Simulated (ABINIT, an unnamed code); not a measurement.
# Aluminum (Fm-3m): electron-phonon coupling, part 4 of 6

How strong is the electron-phonon coupling in Aluminum (Fm-3m)?

ABINIT 10.8.3; DFT PBE, scalar-relativistic, plane waves, PseudoDojo norm-conserving pseudopotentials.

So far. Step 7 (Interpolated phonon bands): All branches are real along the path. Step 8 (Sums over the zone): At 300 K the heat capacity has reached 92 % of the Dulong-Petit value. The relaxed cell has a = 4.039 Å (conventional setting).

## (10) Coupling on the Fermi surface

The double-delta sum over the Fermi surface is done by tetrahedra, which need no width.

eph.abi reads:

```
# electron-phonon driver
optdriver 7
eph_task 1
getwfk_filepath "nscfo_WFK"
getddb_filepath "all_DDB"
getdvdb_filepath "all_DVDB"
ddb_ngqpt 4 4 4
eph_intmeth 2
eph_fsewin 0.15
symdynmat 0
dipdip 0
dipquad 0
quadquad 0
ph_ngqpt 12 12 12
ph_nqshift 1
ph_qshift 0.0 0.0 0.0
ph_intmeth 1
ph_smear 3.0 meV
ph_ndivsm 8
ph_nqpath 3
ph_qpath 
    0.0 0.0 0.0
    0.5 0.0 0.5
    0.625 0.25 0.625
prtphdos 0

# basis, mesh and filling
ecut 16.0
ngkpt 24 24 24
nshiftk 1
shiftk 0.0 0.0 0.0
istwfk *1
occopt 7
tsmear 0.01
nband 6
nstep 100
diemac 1000000.0
prtebands 0
prtgsr 0

# cell and atoms
acell 5.396704028 5.396704028 5.396704028
rprim 
    0.0 0.7071067812 0.7071067812
    0.7071067812 0.0 0.7071067812
    0.7071067812 0.7071067812 0.0
ntypat 1
znucl 13
natom 1
typat 1
xred 
    0.0 0.0 0.0
pp_dirpath "./pseudo"
pseudos "Al.upf"
```

The run is started by

```
mrgdv merge all_DVDB dfpt_gammao_POT1 dfpt_qo_DS1_POT1 dfpt_qo_DS1_POT2 dfpt_qo_DS2_POT1 dfpt_qo_DS2_POT2 dfpt_qo_DS3_POT1 dfpt_qo_DS4_POT1 dfpt_qo_DS4_POT2 dfpt_qo_DS4_POT3 dfpt_qo_DS5_POT1 dfpt_qo_DS5_POT3 dfpt_qo_DS6_POT1 dfpt_qo_DS7_POT1 dfpt_qo_DS7_POT2
OMP_NUM_THREADS=1 mpirun -n 2 abinit eph.abi > eph.log
```

eph.abo, the main output file:

```text
[banners, grids, parts of the stress and lines that vanish by symmetry left out]
- input  file    -> eph.abi
- output file    -> eph.abo
- root for input  files -> ephi
- root for output files -> epho

 Symmetries : space group Fm -3 m (#225); Bravais cF (face-center cubic)
================================================================================
 Values of the parameters that define the memory need of the present run
     intxc =       0    ionmov =       0      iscf =       7    lmnmax =       6
     lnmax =       6     mgfft =      20  mpssoang =       3    mqgrid =    3001
     natom =       1  nloc_mem =       1    nspden =       1   nspinor =       1
    nsppol =       1      nsym =      48    n1xccc =    2501    ntypat =       1
    occopt =       7   xclevel =       2
-    mband =           6        mffmem =           1         mkmem =         207
       mpw =         348          nfft =        8000          nkpt =         413
================================================================================
================================================================================

--------------------------------------------------------------------------------
------------- Echo of variables that govern the present computation ------------
--------------------------------------------------------------------------------
-
- outvars: echo of selected default values
-   iomode0 =  0 , fftalg0 =312 , wfoptalg0 =  0
-
- outvars: echo of global parameters not present in the input file
-  max_nthreads =    1
-
 -outvars: echo values of preprocessed input variables --------
            acell      5.3967040280E+00  5.3967040280E+00  5.3967040280E+00 Bohr
              amu      2.69815390E+01
        ddb_ngqpt        4    4    4
           dipdip           0
          dipquad           0
             ecut      1.60000000E+01 Hartree
       eph_fsewin      1.50000000E-01 Hartree
-          fftalg         312
           istwfk        1    0    0    0    0    0    0    0    0    0
                         0    0    1    0    0    0    0    0    0    0
                         0    0    0    0    0    0    0    0    0    0
                         0    0    0    0    0    0    0    0    0    0
                         0    0    0    0    0    0    0    0    0    0
                       outvar_i_n : Printing only first  50 k-points.
              ixc     -101130
              kpt      0.00000000E+00  0.00000000E+00  0.00000000E+00
                       4.16666667E-02  0.00000000E+00  0.00000000E+00
                       8.33333333E-02  0.00000000E+00  0.00000000E+00
                       1.25000000E-01  0.00000000E+00  0.00000000E+00
                       [...]
                       outvar_i_n : Printing only first  50 k-points.
         kptrlatt       24    0    0      0   24    0      0    0   24
          kptrlen      1.29520897E+02
P           mkmem         207
            natom           1
            nband           6
            ngfft          20      20      20
             nkpt         413
            nstep         100
             nsym          48
           ntypat           1
              occ      2.000000  1.000000  0.000000  0.000000  0.000000  0.000000
                       2.000000  1.000000  0.000000  0.000000  0.000000  0.000000
                       2.000000  1.000000  0.000000  0.000000  0.000000  0.000000
                       2.000000  1.000000  0.000000  0.000000  0.000000  0.000000
                       [...]
                       prtocc : prtvol=0, do not print more k-points.
           occopt           7
        optdriver           7
       ph_intmeth        1
        ph_ndivsm           8
         ph_ngqpt       12   12   12
        ph_nqpath           3
         ph_smear      1.10247967E-04 Hartree
        prtebands           0
           prtgsr           0
         prtphdos           0
         quadquad           0
            rprim      0.0000000000E+00  7.0710678120E-01  7.0710678120E-01
                       7.0710678120E-01  0.0000000000E+00  7.0710678120E-01
                       7.0710678120E-01  7.0710678120E-01  0.0000000000E+00
          spgroup         225
        symdynmat        0
           symrel      1  0  0   0  1  0   0  0  1      -1  0  0   0 -1  0   0  0 -1
                       0 -1  1   0 -1  0   1 -1  0       0  1 -1   0  1  0  -1  1  0
                      -1  0  0  -1  0  1  -1  1  0       1  0  0   1  0 -1   1 -1  0
                       0  1 -1   1  0 -1   0  0 -1       0 -1  1  -1  0  1   0  0  1
                       [...]
            typat      1
              wtk        0.00007    0.00058    0.00058    0.00058    0.00058    0.00058
                         0.00058    0.00058    0.00058    0.00058    0.00058    0.00058
                         0.00029    0.00043    0.00174    0.00174    0.00174    0.00174
                         0.00174    0.00174    0.00174    0.00174    0.00174    0.00174
                       [...]
                       outvars : Printing only first  50 k-points.
            znucl       13.00000

================================================================================

 chkinp: Checking input parameters for consistency.

================================================================================
== DATASET  1 ==================================================================
-   mpi_nproc: 2, omp_nthreads: 1 (-1 if OMP is not activated)

--- !DatasetInfo
iteration_state: {dtset: 1, }
dimensions: {natom: 1, nkpt: 413, mband: 6, nsppol: 1, nspinor: 1, nspden: 1, mpw: 348, }
cutoff_energies: {ecut:  16.0, pawecutdg:  -1.0, }
electrons: {nelect:   3.00000000E+00, charge:   0.00000000E+00, occopt:   7.00000000E+00, tsmear:   1.00000000E-02, }
meta: {optdriver: 7, eph_task: 1, }
...

 mkfilename: getwfk from: nscfo_WFK

 mkfilename: getddb from: all_DDB

 mkfilename: getdvdb from: all_DVDB

- Reading GS states from WFK file: nscfo_WFK
- Reading DDB from file: all_DDB
- Reading DVDB from file: all_DVDB

  ==== Info on the Cryst% object ====
 Real(R)+Recip(G) space primitive vectors, cartesian coordinates (Bohr,Bohr^-1):
 R(1)=  0.0000000  3.8160460  3.8160460  G(1)= -0.1310257  0.1310257  0.1310257
 R(2)=  3.8160460  0.0000000  3.8160460  G(2)=  0.1310257 -0.1310257  0.1310257
 R(3)=  3.8160460  3.8160460  0.0000000  G(3)=  0.1310257  0.1310257 -0.1310257
 Unit cell volume ucvol=  1.1114011E+02 bohr^3
 Angles (23,13,12)=  6.00000000E+01  6.00000000E+01  6.00000000E+01 degrees
 Time-reversal symmetry is present
 Reduced atomic positions [iatom, xred, symbol]:
    1)    0.0000000  0.0000000  0.0000000  Al

 DDB file with 8 blocks has been read.
- Cannot find dielectric tensor and Born effective charges in DDB file: all_DDB
 Values initialized with zeros.
- Cannot find quadrupole tensor in DDB file: all_DDB
 Values initialized with zeros.
       Homogeneous q point set in the B.Z.
 Grid q points  :       64
  1)   0.00000000E+00  0.00000000E+00  0.00000000E+00
  2)   2.50000000E-01  0.00000000E+00  0.00000000E+00
  3)   5.00000000E-01  0.00000000E+00  0.00000000E+00
  4)  -2.50000000E-01  0.00000000E+00  0.00000000E+00
  5)   0.00000000E+00  2.50000000E-01  0.00000000E+00
  6)   2.50000000E-01  2.50000000E-01  0.00000000E+00
  7)   5.00000000E-01  2.50000000E-01  0.00000000E+00
  8)  -2.50000000E-01  2.50000000E-01  0.00000000E+00
  9)   0.00000000E+00  5.00000000E-01  0.00000000E+00
 10)   2.50000000E-01  5.00000000E-01  0.00000000E+00
 11)   5.00000000E-01  5.00000000E-01  0.00000000E+00
 12)  -2.50000000E-01  5.00000000E-01  0.00000000E+00
 13)   0.00000000E+00 -2.50000000E-01  0.00000000E+00
 14)   2.50000000E-01 -2.50000000E-01  0.00000000E+00
[...]
58)   2.50000000E-01  5.00000000E-01 -2.50000000E-01
 59)   5.00000000E-01  5.00000000E-01 -2.50000000E-01
 60)  -2.50000000E-01  5.00000000E-01 -2.50000000E-01
 61)   0.00000000E+00 -2.50000000E-01 -2.50000000E-01
 62)   2.50000000E-01 -2.50000000E-01 -2.50000000E-01
 63)   5.00000000E-01 -2.50000000E-01 -2.50000000E-01
 64)  -2.50000000E-01 -2.50000000E-01 -2.50000000E-01

 The interatomic forces have been obtained

--- Pseudopotential description ------------------------------------------------
- pspini: atom type   1  psp file is ./pseudo/Al.upf

   1.22442163E+01                                ecore*ucvol(ha*bohr**3)
--------------------------------------------------------------------------------

 Linear tetrahedron method.
 Mesh step:  10.0 (meV) with npts: 3301
 From emin:  -4.6 to emax:  28.4 (eV)
 Number of k-points in the IBZ: 413
 Fermi level:   6.97865592E+00 (eV)
 Total electron DOS at Fermi level in states/eV:   3.83059265E-01
 Total number of electrons at eF:    3.0

- Writing electron DOS to file: epho_EDOS

 ==== Fermi surface info ====
 FS integration done with tetrahedron method
 Total number of k-points in the full mesh: 13824
 For spin: 1
    Number of BZ k-points close to the Fermi surface: 11835 [ 85.6 %]
    Maximum number of bands crossing the Fermi level: 4
    min band: 1
    Max band: 4

 q-point =    0.000000E+00    0.000000E+00    0.000000E+00
 Mode number    Frequency (Ha)  Linewidth (Ha)  Lambda(q,n)
    1        0.000000E+00    0.000000E+00    0.000000E+00
    2        0.000000E+00    0.000000E+00    0.000000E+00
    3        0.000000E+00    0.000000E+00    0.000000E+00

 q-point =    2.500000E-01    0.000000E+00    0.000000E+00
 Mode number    Frequency (Ha)  Linewidth (Ha)  Lambda(q,n)
    1        5.059908E-04    4.941279E-07    5.893694E-02
    2        5.059908E-04    4.941342E-07    5.893769E-02
    3        1.034600E-03    9.222522E-06    2.631106E-01

 q-point =    5.000000E-01    0.000000E+00    0.000000E+00
 Mode number    Frequency (Ha)  Linewidth (Ha)  Lambda(q,n)
    1        6.384903E-04    1.395460E-06    1.045303E-01
    2        6.384903E-04    1.395459E-06    1.045303E-01
    3        1.422939E-03    1.062821E-05    1.602954E-01

 q-point =    2.500000E-01    2.500000E-01    0.000000E+00
 Mode number    Frequency (Ha)  Linewidth (Ha)  Lambda(q,n)
    1        6.272657E-04    1.945164E-06    1.509686E-01
    2        6.272657E-04    1.945164E-06    1.509686E-01
    3        1.024603E-03    1.127186E-05    3.278819E-01

 q-point =    5.000000E-01    2.500000E-01    0.000000E+00
 Mode number    Frequency (Ha)  Linewidth (Ha)  Lambda(q,n)
    1        7.872025E-04    2.499857E-06    1.231901E-01
    2        1.012744E-03    3.406648E-06    1.014289E-01
[...]
q-point =   -2.500000E-01    2.500000E-01    0.000000E+00
 Mode number    Frequency (Ha)  Linewidth (Ha)  Lambda(q,n)
[...]
3        1.265460E-03    1.238290E-05    2.361343E-01

 q-point =    5.000000E-01    5.000000E-01    0.000000E+00
 Mode number    Frequency (Ha)  Linewidth (Ha)  Lambda(q,n)
    1        8.934523E-04    4.702879E-06    1.799097E-01
    2        8.934523E-04    4.702879E-06    1.799097E-01
    3        1.510845E-03    1.003211E-05    1.342104E-01

 q-point =   -2.500000E-01    5.000000E-01    2.500000E-01
 Mode number    Frequency (Ha)  Linewidth (Ha)  Lambda(q,n)
    1        9.816264E-04    3.109049E-06    9.853004E-02
    2        1.222645E-03    1.072391E-05    2.190716E-01
    3        1.222645E-03    1.072392E-05    2.190719E-01

 lambda=   0.4406

== END DATASET(S) ==============================================================
================================================================================

 -outvars: echo values of variables after computation
            acell      5.3967040280E+00  5.3967040280E+00  5.3967040280E+00 Bohr
           etotal      0.0000000000E+00
            fcart      0.0000000000E+00  0.0000000000E+00  0.0000000000E+00
           strten      0.0000000000E+00  0.0000000000E+00  0.0000000000E+00
================================================================================
```

Numbers from this step:

```yaml
electron_phonon_coupling_constant: 0.4406
density_of_states_at_the_fermi_level: 0.3831 states/eV/cell
logarithmic_mean_frequency_weighted_by_the_coupling: 318.2 K
```

Couplings of single modes at the solved wavevectors; frequencies and widths converted from Hartree. Mode couplings:

| q (fractions) | mode | frequency (cm⁻¹) | lambda | linewidth (GHz) |
| --- | --- | --- | --- | --- |
| 0.25 0 0 | 1 | 111.1 | 0.0589 | 3.25 |
| 0.25 0 0 | 2 | 111.1 | 0.0589 | 3.25 |
| 0.25 0 0 | 3 | 227.1 | 0.2631 | 60.68 |
| 0.5 0 0 | 1 | 140.1 | 0.1045 | 9.18 |
| 0.5 0 0 | 2 | 140.1 | 0.1045 | 9.18 |
| 0.5 0 0 | 3 | 312.3 | 0.1603 | 69.93 |
| 0.25 0.25 0 | 1 | 137.7 | 0.151 | 12.8 |
| 0.25 0.25 0 | 2 | 137.7 | 0.151 | 12.8 |
| 0.25 0.25 0 | 3 | 224.9 | 0.3279 | 74.17 |
| 0.5 0.25 0 | 1 | 172.8 | 0.1232 | 16.45 |
| 0.5 0.25 0 | 2 | 222.3 | 0.1014 | 22.41 |
| 0.5 0.25 0 | 3 | 295.3 | 0.1941 | 75.69 |
| -0.25 0.25 0 | 1 | 154.4 | 0.025 | 2.67 |
| -0.25 0.25 0 | 2 | 209.1 | 0.1673 | 32.7 |
| -0.25 0.25 0 | 3 | 277.7 | 0.2361 | 81.48 |
| 0.5 0.5 0 | 1 | 196.1 | 0.1799 | 30.94 |
| 0.5 0.5 0 | 2 | 196.1 | 0.1799 | 30.94 |
| 0.5 0.5 0 | 3 | 331.6 | 0.1342 | 66.01 |
| -0.25 0.5 0.25 | 1 | 215.4 | 0.0985 | 20.46 |
| -0.25 0.5 0.25 | 2 | 268.3 | 0.2191 | 70.56 |
| -0.25 0.5 0.25 | 3 | 268.3 | 0.2191 | 70.56 |

ω_log is not in the output file: it is worked out here from the mode couplings with the weights of the stars. The run also writes an interpolated α²F; it is smeared by 3 meV, which distorts soft spectra, and is not used here.

λ sums to 0.44 on the q mesh, where the acoustic modes at Γ count as zero; the strongest single coupling, 0.33, is that of mode 3 at q = (0.25 0.25 0) (the Gaussian sums give totals of 0.58 and 0.45).

[end of part 4 of 6]

[Host names and launcher messages were left out of these logs when they were recorded.]

[Logs are printed without paths, hosts, clocks, repeated set-up lines and the standing remarks that a program may print on its own settings, such as how far it seeks lower states.]

[Hosts, paths, dates, database ids (printed as entryN), source tags and the programs' standing remarks are cut or masked in the printed files.]
